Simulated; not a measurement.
# Optical spectrum of Ga2SeS (model structure), level by level

Aim: to see which settings the spectrum of Ga2SeS (model structure) depends on, and what each costs. The structure is a model built here, which may or may not match a known phase.

Main program and level: unnamed code; DFT, PBE, plane-wave PAW, default files, scalar-relativistic, independent-particle optical response without local fields.

### 1. Set-up

The cell holds 4 atoms: 1 Se, 2 Ga and 1 S. Its edges and angles: a = 3.711 Å, b = 3.711 Å, c = 33.206 Å, α = 90.0°, β = 90.0°, γ = 60.0°. The S of the upper face replaced by Se in a single layer of GaS. Vacuum lies along c. The height across the vacuum is the one that the program set for its solve, not the one typed.

### 2. Relaxation

The structure was built or cut out here, so it is relaxed before any spectrum is computed.

This step: DFT, PBE, plane-wave PAW, default files, scalar-relativistic, relaxation.

input.yaml

```yaml
crystal:
  lattice:
    - [3.71080564, 0.0, 0.0]
    - [1.85540283, 3.21365195, 0.0]
    - [0.0, 0.0, 20.56739631]
  atoms:
    - { symbol: Se, position: [0.0, 0.0, 0.61433657] }
    - { symbol: Ga, position: [0.66666667, 0.66666667, 0.56098839] }
    - { symbol: Ga, position: [0.66666667, 0.66666667, 0.43901161] }
    - { symbol: S, position: [0.33333333, 0.33333333, 0.38566343] }
  periodic: [true, true, false]
kpoints:
  mp_grid: { grid: [8, 8, 1] }
scf:
  occupations: { method: fermi_dirac, width: 0.05 }
hamiltonian:
  xc: pbe
  pseudopotentials: { kind: paw }
output:
  forces: true
  stress: true
relax:
  f_tol: 0.02
  max_steps: 50
  cell: {}
```

Command:

```bash
dft run input.yaml --threads 4 --pin off --max-ram 8192MiB --backend cpu --events-out ev --progress --plain --runs-dir out
```

Numbers of over 12 decimals in the logs are rounded to 6 here.

Output:

```text
[...]
cell:  # Å, volume = 400.9447 Å³
    - [3.733927, -5.809477077813383e-9, 0]
    - [1.866964, 3.233676, 0]
    - [0, 0, 33.206422]
  atoms:
    - { symbol: Se, position: [6.013708043159761e-17, 3.238150491936625e-17, 0.381786] }
    - { symbol: Ga, position: [0.666667, 0.666667, 0.345480] }
    - { symbol: Ga, position: [0.666667, 0.666667, 0.271305] }
    - { symbol: S, position: [0.333333, 0.333333, 0.240189] }
[key lines of the parts left out:]
SCF converged after 8 iterations
Free energy (F): -13939.621817 eV
Fermi energy:    -4.980230 eV
P = ½ c Tr σ = 0.0244 N/m
```

The job ended after 11 s (4 threads of Intel Xeon Platinum 8559C (Emerald Rapids), shared host; peak memory 0.75 GiB).

With the open boundary the program solves in a cell lengthened to 33.2 Å along the normal; volumes below are of that cell.

Relaxation path:

```tsv
step	energy less that of the first step (eV)	largest force component (eV/Å)	volume (Å³)
1	0.0000	1.2540	395.99
2	-0.0782	0.0853	398.22
3	-0.0793	0.0287	400.37
4	-0.0794	0.0061	400.94
5*	-0.0796	0.0060	400.94
```

Relaxation steps marked * repeat the geometry before them on a plane-wave basis chosen anew for their cell, so energy and pressure can jump there.

The run keeps the 6 symmetry operations that it works with, so distortions that break them were not tested.

```tsv
cell as run	before	after	change
a (Å)	3.711	3.734	+0.6 %
b (Å)	3.711	3.734	+0.6 %
```

The atoms that moved most (Å, along periodic axes as changes of fractional coordinates times the final cell, across vacuum about the mean position):

```tsv
atom	dx	dy	dz	length
Ga2	0.000	0.000	-0.066	0.066
S4	0.000	0.000	0.044	0.044
Se1	0.000	0.000	0.042	0.042
Ga3	0.000	0.000	-0.020	0.020
```

Final coordinates:

```cif
data_structure
_symmetry_space_group_name_H-M 'P 1'
_symmetry_Int_Tables_number 1
_cell_length_a 3.7339
_cell_length_b 3.7339
_cell_length_c 33.2064
_cell_angle_alpha 90.000
_cell_angle_beta 90.000
_cell_angle_gamma 60.000
_cell_volume 400.94
loop_
_atom_site_label
_atom_site_type_symbol
_atom_site_fract_x
_atom_site_fract_y
_atom_site_fract_z
_atom_site_occupancy
Se1 Se 0.00000 0.00000 0.38179 1
Ga2 Ga 0.66667 0.66667 0.34548 1
Ga3 Ga 0.66667 0.66667 0.27130 1
S4 S 0.33333 0.33333 0.24019 1
```

The relaxation ends with a largest force component of 0.0060 eV/Å.

### 3. Spectrum

With the density converged, the vertical transitions are summed over the zone.

This step: DFT, PBE, plane-wave PAW, default files, scalar-relativistic, independent-particle optical response without local fields.

input.yaml

```yaml
crystal:
  lattice:
    - [3.7339274017, -5.8e-09, 0.0]
    - [1.8669637059, 3.2336759828, 0.0]
    - [0.0, 0.0, 33.2064221917]
  atoms:
    - { symbol: Se, position: [0.0, 0.0, 0.3817863177] }
    - { symbol: Ga, position: [0.6666666667, 0.6666666667, 0.34547966] }
    - { symbol: Ga, position: [0.6666666667, 0.6666666667, 0.2713048544] }
    - { symbol: S, position: [0.3333333333, 0.3333333333, 0.2401893205] }
  periodic: [true, true, false]
kpoints:
  mp_grid: { grid: [8, 8, 1] }
scf:
  occupations: { method: fixed }
hamiltonian:
  xc: pbe
  pseudopotentials: { kind: paw }
output:
  optics:
    e_range: [0, 20]
    de: 0.05
    sigma: 0.15
    nscf_kmesh: { grid: [15, 15, 1] }
    bands: { spectra_wanted_up_to: 20 }
```

Output:

```text
[...]
Crystal: 4 atoms, lattice volume = 400.945 Å³
Basis set: ecut = 420 eV, 7899 PW (Γ)
Bands: 29, of which v1, the nominal top of the filled ones, is band 24 counted from 1 (23 counted from 0)
[...]
k-points: 10 of 64 (time reversal used)
[...]
SCF 1 converged in 13 iterations: F = -13939.621813 eV  dr2 = 7.84e-12
[...]
SCF converged after 13 iterations
Free energy (F): -13939.621813 eV
[...]
Fermi energy:    -5.979711 eV
[...]
(head of the table of spectra)
# eps_inf(xx yy zz) = 2.681007 2.681007 2.515193
# eps_inf_bands = all
# eps_inf_summed_bands(xx yy zz) = 2.669419 2.669419 2.503538
# eps_inf_completed(xx yy zz) = 2.681007 2.681007 2.515193
# k_sum = mesh_cells
# eps2_relative_error = 0.0009
# eps_inf_relative_error = 0.0040
# f_sum_n_eff(xx yy zz) = 19.896064 19.896064 19.830129 of n_electrons = 48.000000
# f_sum_n_eff_momentum_only(xx yy zz) = 20.344885 20.344885 20.245984
# n_bands = 137
# n_bands_set_by = photon_energy
# valid_up_to_ev = 27.729423
# evaluated_top_ev = 78.900000
# all_electron_strengths = true
# band_completion = completed
# lanczos_steps = 5
# wanted_up_to_ev = 20.000000
# change_inside_cells = 0.0001 (estimated)
```

Wall time 89 s (4 threads); peak memory 1.8 GiB; 5.5 min of CPU time.

Numbers from this step:

* static polarisability along x: 4.442 Å
* onset (0.5 % absorbance, or the direct gap if higher): 2.186 eV
* strongest absorbance peak: 5.039 eV
* peak absorbance: 30.37 %
* least direct gap on the mesh: 1.986 eV
* bands summed: 137
* spectra valid up to: 27.73 eV
* program's estimate of the k-sum error in Im epsilon: 0.09 %
* electrons in the f-sum: 19.90

Absorbance of the free sheet, E ∥ x or y against photon energy; read off at these points:

photon energy (eV), absorbance of the free sheet, E ∥ x or y (%) and a bar:
```
      1.0        0.0 
      2.0        0.0 
      3.0        3.3 ###
      4.0       15.7 ################
      5.0       30.2 ##############################
      6.0       20.7 #####################
      7.0       10.9 ###########
      8.0        7.8 ########
      9.0        8.9 #########
      9.4       10.2 ##########
     10.0        8.1 ########
     11.0        5.3 #####
     12.0        3.5 ####
     13.0        2.7 ###
     14.0        2.5 ###
     15.0        2.6 ###
     16.0        2.2 ##
     17.0        2.3 ##
     18.0        2.1 ##
     19.0        1.7 ##
     20.0        1.7 ##
```

The most distinct maxima of the absorbance of the free sheet, E ∥ x or y lie at 3.95 and 5.05 eV, the highest at 5.05 eV. 

### 4. Spin-orbit coupling

Spin-orbit coupling splits p, d and f bands, most on heavy atoms, and doubles the states to solve for.

This step: DFT, PBE, plane-wave PAW, default files, with spin-orbit coupling, independent-particle optical response without local fields.

input.yaml: that of step 3 with these lines changed.

```diff
@@ -17,3 +17,6 @@
   xc: pbe
-  pseudopotentials: { kind: paw }
+  pseudopotentials: { kind: paw_fr }
+magnetization:
+  noncollinear: true
+  spin_orbit: true
 output:
```

Output:

```text
[...]
Crystal: 4 atoms, lattice volume = 400.945 Å³
Basis set: ecut = 420 eV, 7899 PW (Γ)
Bands: 58, of which v1, the nominal top of the filled ones, is band 48 counted from 1 (47 counted from 0)
[...]
k-points: 10 of 64 (time reversal used)
[...]
SCF 1 converged in 16 iterations: F = -13939.952153 eV  dr2 = 1.35e-12
[...]
SCF converged after 16 iterations
Magnetization: |M| = 0.0000 μB,  M = (+0.0000, +0.0000, +0.0000) μB
[...]
Free energy (F): -13939.952153 eV
[...]
Fermi energy:    -5.953706 eV
[...]
(head of the table of spectra)
# eps_inf(xx yy zz) = 2.684849 2.684849 2.515402
# eps_inf_bands = all
# eps_inf_summed_bands(xx yy zz) = 2.673215 2.673215 2.503701
# eps_inf_completed(xx yy zz) = 2.684849 2.684849 2.515402
# k_sum = mesh_cells
# eps2_relative_error = 0.0008
# eps_inf_relative_error = 0.0040
# f_sum_n_eff(xx yy zz) = 19.871855 19.871855 19.806451 of n_electrons = 48.000000
# f_sum_n_eff_momentum_only(xx yy zz) = 20.330106 20.330106 20.232006
# n_bands = 272
# n_bands_set_by = photon_energy
# valid_up_to_ev = 27.531539
# evaluated_top_ev = 79.000000
# all_electron_strengths = true
# band_completion = completed
# lanczos_steps = 5
# wanted_up_to_ev = 20.000000
# change_inside_cells = 0.0001 (estimated)
```

The job ended after 12 min (4 threads; peak memory 5.7 GiB; 38 min of CPU time).

Numbers from this step:

```
static polarisability along x                         : 4.452 Å
onset (0.5 % absorbance, or the direct gap if higher) : 2.133 eV
strongest absorbance peak                             : 5.034 eV
peak absorbance                                       : 30.29 %
least direct gap on the mesh                          : 1.954 eV
bands summed                                          : 272
spectra valid up to                                   : 27.53 eV
program's estimate of the k-sum error in Im epsilon   : 0.08 %
electrons in the f-sum                                : 19.87
```

The runs together. Absorbance of the free sheet against photon energy; read off at these points:

```tsv
photon energy (eV)	base run (%)	spin-orbit coupling (%)
1.5	0	0
2.0	0.0314	0.216
2.5	1.08	1.02
3.0	3.27	3.41
3.5	6.43	6.38
4.0	15.7	15.5
4.5	18.6	18.7
5.0	30.2	30.2
5.5	23.1	23.2
6.0	20.7	21.0
6.5	12.9	12.4
7.0	10.9	10.9
7.5	11.8	11.7
8.0	7.78	7.79
8.5	9.02	9.02
9.0	8.90	8.91
9.5	10.1	10.1
10.0	8.15	8.13
10.5	6.98	7.00
11.0	5.28	5.39
11.5	4.38	4.39
12.0	3.53	3.55
12.5	3.25	3.24
13.0	2.66	2.68
13.5	2.80	2.79
14.0	2.54	2.55
14.5	2.62	2.62
15.0	2.61	2.62
15.5	2.39	2.39
16.0	2.17	2.18
16.5	2.10	2.13
17.0	2.30	2.27
17.5	2.27	2.22
18.0	2.13	2.13
18.5	1.93	1.80
19.0	1.69	1.85
19.5	2.00	1.92
20.0	1.66	1.81
```

The static polarisability goes from 4.44 to 4.45 Å, the least direct gap goes from 1.99 to 1.95 eV, the onset goes from 2.19 to 2.13 eV and the strongest peak hardly moves (5.039 to 5.034 eV), at 8.1 times the base run's time.

### 5. One more variant

In this try the input is made faulty on purpose, to show what that does.

This step: DFT, PBE, plane-wave PAW, default files, scalar-relativistic, independent-particle optical response without local fields.

input.yaml: that of step 4 with these lines changed.

```diff
@@ -15,8 +15,7 @@
   occupations: { method: fixed }
+  max_iter: 2
+  convergence: { accept_max_iter: true }
 hamiltonian:
   xc: pbe
-  pseudopotentials: { kind: paw_fr }
-magnetization:
-  noncollinear: true
-  spin_orbit: true
+  pseudopotentials: { kind: paw }
 output:
```

Output:

```text
Warning: scf.convergence.dr2_threshold = 1e-7 eV is looser than 1e-11 eV, the default for `output.optics` on PAW and all-electron files, and scf.convergence.accept_max_iter lets an SCF close with it unmet: empty levels that such a close leaves unsettled move lines of the spectra; remove scf.convergence.accept_max_iter, and set scf.convergence.dr2_threshold to the tightest value that every SCF of the run reaches
settings of this run that can trade accuracy for cost: scf.convergence.accept_max_iter: true. Do not mix this run's numbers with those of runs without the same settings; the input reference describes each key
Engine: dft, x86_64-unknown-linux-gnu
Pseudopotentials: kind: paw
Pseudopotential: Se, paw, valence charge 16, recommended cutoff 420 eV (normal), Se.paw
Pseudopotential: Ga, paw, valence charge 13, recommended cutoff 420 eV (normal), Ga.paw
Pseudopotential: S, paw, valence charge 6, recommended cutoff 420 eV (normal), S.paw
Functional definition: PBE
  parameter kappa = 0.804
  parameter beta = 0.066725
  exchange = pbe_x(kappa = kappa, mu = beta*pi^2/3)
  correlation = pbe_c(beta = beta)
Crystal: 4 atoms, lattice volume = 400.945 Å³
Basis set: ecut = 420 eV, 7899 PW (Γ)
Bands: 29, of which v1, the nominal top of the filled ones, is band 24 counted from 1 (23 counted from 0)
Symmetry: 6 space group operations
Space group: P3m1 (ITA 156), of the structure as read, at distance tolerance 7.4e-5 Å
k-points: 10 of 64 (time reversal used)
Non-local potential: Se, projectors of the file, l = 0: 2, l = 1: 2, l = 2: 3, l = 3: 1
Non-local potential: Ga, projectors of the file, l = 0: 2, l = 1: 2, l = 2: 3, l = 3: 1
Non-local potential: S, projectors of the file, l = 0: 2, l = 1: 2, l = 2: 2
PAW form: soft (Blöchl's): semilocal exchange-correlation on the pseudo side does not see the compensation charge
PAW one-centre angular grid: Se, 590 points (default); XC on 64 Gauss nodes
PAW one-centre angular grid: Ga, 590 points (default); XC on 64 Gauss nodes
PAW one-centre angular grid: S, 110 points (default); XC on 64 Gauss nodes
Initial density: superposition of atomic densities (neutral atoms: chi_scale 0, normalization atom), corrected by the library's trained network
Initial wavefunctions: pseudopotential atomic-orbital guess
Functional: x = pbe(κ = 0.804, μ = 0.219515), c = pbe(β = 0.066725)
SCF iter   1: F=—  HF=-13939.623837 eV  |F-HF|=—  |Δ(HF+E_count)|=         —  Δρ=9.11e-4  dr2=2.28e-2  ethr=1.77e-3  ⟨swp⟩=18.1  Hψ=3893  notcnv=0
preconditioner: auto → Resta (q_TF=auto, 1.915 Å⁻¹)  ε∞=1.6  [insulator: Δε(μ)=1.863 eV  Ē_g=14.226 eV  n_scr=20 (ndim 8)  ℏωp=11.4 eV  f_vac=0.749  ε∞_Penn≈1.6  vacuum switching on, ρ_ref=1.5e-2 e/Å³]
SCF iter   2: F=-13939.566235 eV  HF=-13939.628549 eV  |F-HF|=6.23e-2  |Δ(HF+E_count)|=   4.71e-3  Δρ=1.16e-3  dr2=6.48e-2  ethr=4.75e-5  ⟨swp⟩=12.1  Hψ=2018  notcnv=0
stopped at the declared iteration budget: scf.max_iter = 2 spent with dr2 = 6.5e-2 eV against the standard gate 1.0e-7 eV (scf.convergence.accept_max_iter; the run is reported unconverged — every observable carries the unconverged density's error)
SCF 1 stopped at its iteration budget after 2 iterations (unconverged): F = -13939.566235 eV  dr2 = 6.48e-2
  greatest PAW one-centre occupation: 1.000 electrons in one spin orbital (limit 2), on the Se atom at site 0 (counted from 0), in its partial waves of l = 2
NSCF: frozen V_eff on 27 k-points
NSCF: frozen V_eff on 1 k-points
[...]
output.optics: what the bands over the 137 summed would add to eps1, eps2 and the energy-loss function is held between a lower and an upper bound (5 Lanczos steps). eps1, eps2 and their loss function (loss_summed_bands) are given on every row as the summed bands alone make them. Along an axis, on a row where the two bounds hold the loss function to about 1 % of the greater of itself and 0.5 % of |1/eps|, its cell (loss_completed) is given, with the completed eps1 and eps2 that it is formed of (a cell that is left empty reads nan in the table and null in the record). The two bounds hold it so along every axis on all 401 rows up to 20.000 eV. [rest of the remark cut]
SCF stopped at the declared iteration budget after 2 iterations (unconverged)
Free energy (F): -13939.566235 eV
Harris-Foulkes:  -13939.628549 eV  (|F-HF|=6.23e-2)
Internal energy: -13939.566235 eV  (E = F + TS)
E sigma→0 (E₀):  -13939.566235 eV
Fermi energy:    -5.984477 eV
--- Per-component energies (eV) ---
  E_band       = -1130.596810
  E_kinetic    = 454.252380
  E_local      = -113810.882787  (includes V_loc(G=0)·N_el)
  E_nonlocal   = 281.982090
  E_hartree    = 56430.714108
  E_xc         = -338.163619
  E_vxc        = -299.703033  (∫ρ·V_xc dr)
  E_paw        = -6489.192987  (= ΣΔE_a)
  E_vpaw       = -608.850820  (= ΣTr[D̂ρ^β])
  E_aug_tail   = -0.000789  (compensation charges beyond the density's cutoff)
  E_ewald      = 49531.725369
  E_smearing   = -0.000000  (= −TS)
  E_closure    = 0.000000  (closes the sum)
  Σ components = -13939.566235   (vs F -13939.566235, Δ=0.00e0)
--- Band table (eV; the first three rows and the last of 10) ---
  k-point 0: bands = [... 20 lower, -7.0650, -6.4530, -6.4530, -6.0825, -4.0856, -2.8761, -1.0909, -1.0909, ... 1 higher]
  k-point 1: bands = [... 20 lower, -7.4968, -7.2665, -6.6911, -5.9845, -3.3352, -2.1608, -1.6566, -0.8332, ... 1 higher]
  k-point 2: bands = [... 20 lower, -8.2351, -7.6898, -7.1726, -6.1259, -3.2331, -2.4999, -1.7831, -0.4891, ... 1 higher]
  k-point 9: bands = [... 20 lower, -9.5147, -7.9975, -7.8814, -7.2179, -2.8622, -2.4275, -2.2735, 0.1277, ... 1 higher]
  the weakly bound empty levels are not read free of the cell's end (unsolved_band_table)
settings of this run that can trade accuracy for cost: scf.convergence.accept_max_iter: true. Do not mix this run's numbers with those of runs without the same settings; the input reference describes each key
```

The job ended after 71 s (4 threads; peak memory 1.8 GiB).

No converged result was reached; the numbers in the log don't describe the system.

The fault put into the input: a ground state stopped after two or three iterations (scf.convergence = {"accept_max_iter": true}).

The base run's input doesn't have this fault.

### 6. Biaxial strain, x +6.0 %, y +6.0 %

How does the response follow a deformation of the cell?

input.yaml: that of step 5 with these lines changed.

```diff
@@ -2,4 +2,4 @@
   lattice:
-    - [3.7339274017, -5.8e-09, 0.0]
-    - [1.8669637059, 3.2336759828, 0.0]
+    - [3.9579630458, -6.2e-09, 0.0]
+    - [1.9789815282, 3.4276965418, 0.0]
     - [0.0, 0.0, 33.2064221917]
@@ -15,4 +15,2 @@
   occupations: { method: fixed }
-  max_iter: 2
-  convergence: { accept_max_iter: true }
 hamiltonian:
```

Output:

```text
[...]
Crystal: 4 atoms, lattice volume = 450.501 Å³
Basis set: ecut = 420 eV, 8931 PW (Γ)
Bands: 29, of which v1, the nominal top of the filled ones, is band 24 counted from 1 (23 counted from 0)
[...]
k-points: 10 of 64 (time reversal used)
[...]
SCF 1 converged in 14 iterations: F = -13939.345257 eV  dr2 = 2.96e-12
[...]
SCF converged after 14 iterations
Free energy (F): -13939.345257 eV
[...]
Fermi energy:    -6.034057 eV
[...]
(head of the table of spectra)
# eps_inf(xx yy zz) = 2.818277 2.818277 2.706482
# eps_inf_bands = all
# eps_inf_summed_bands(xx yy zz) = 2.807762 2.807762 2.695900
# eps_inf_completed(xx yy zz) = 2.818277 2.818277 2.706482
# k_sum = mesh_cells
# eps2_relative_error = 0.0008
# eps_inf_relative_error = 0.0043
# f_sum_n_eff(xx yy zz) = 19.804486 19.804486 19.750328 of n_electrons = 48.000000
# f_sum_n_eff_momentum_only(xx yy zz) = 20.452234 20.452234 20.357623
# n_bands = 148
# n_bands_set_by = photon_energy
# valid_up_to_ev = 27.659257
# evaluated_top_ev = 77.700000
# all_electron_strengths = true
# band_completion = completed
# lanczos_steps = 4
# wanted_up_to_ev = 20.000000
# change_inside_cells = 0.0001 (estimated)
```

It took 91 s on 4 threads; peak memory 2.1 GiB.

This step gave:

```
static polarisability along x                         : 4.805 Å
onset (0.5 % absorbance, or the direct gap if higher) : 1.645 eV
strongest absorbance peak                             : 4.898 eV
peak absorbance                                       : 26.98 %
least direct gap on the mesh                          : 1.193 eV
bands summed                                          : 148
spectra valid up to                                   : 27.66 eV
electrons in the f-sum                                : 19.80
```

The atoms keep their fractional positions in the strained cell; they aren't relaxed.

The runs together. The absorbance of the free sheet by photon energy; read off at these points:

```tsv
photon energy (eV)	base run (%)	biaxial strain, x +6.0 %, y +6.0 % (%)
1.0	0	5.1e-5
2.0	0.0314	1.64
3.0	3.27	4.70
4.0	15.7	15.9
5.0	30.2	25.7
6.0	20.7	8.74
7.0	10.9	7.46
8.0	7.78	6.57
9.0	8.90	8.59
9.4	10.2	8.96
10.0	8.15	5.97
11.0	5.28	4.03
12.0	3.53	3.26
13.0	2.66	2.62
14.0	2.54	2.70
15.0	2.61	2.44
16.0	2.17	2.03
17.0	2.30	2.04
18.0	2.13	2.10
19.0	1.69	2.00
20.0	1.66	1.44
```

The static polarisability goes from 4.44 to 4.80 Å, the least direct gap goes from 1.99 to 1.19 eV, the onset goes from 2.19 to 1.64 eV and the strongest peak goes from 5.04 to 4.90 eV, at about the same cost.

(Part 1 of 2 ends here.)

[Logs are printed without paths, hosts, clocks, repeated set-up lines and the standing remarks that a program may print on its own settings, such as how far it seeks lower states.]

[Hosts, paths, dates, database ids (printed as entryN), source tags and the programs' standing remarks are cut or masked in the printed files.]
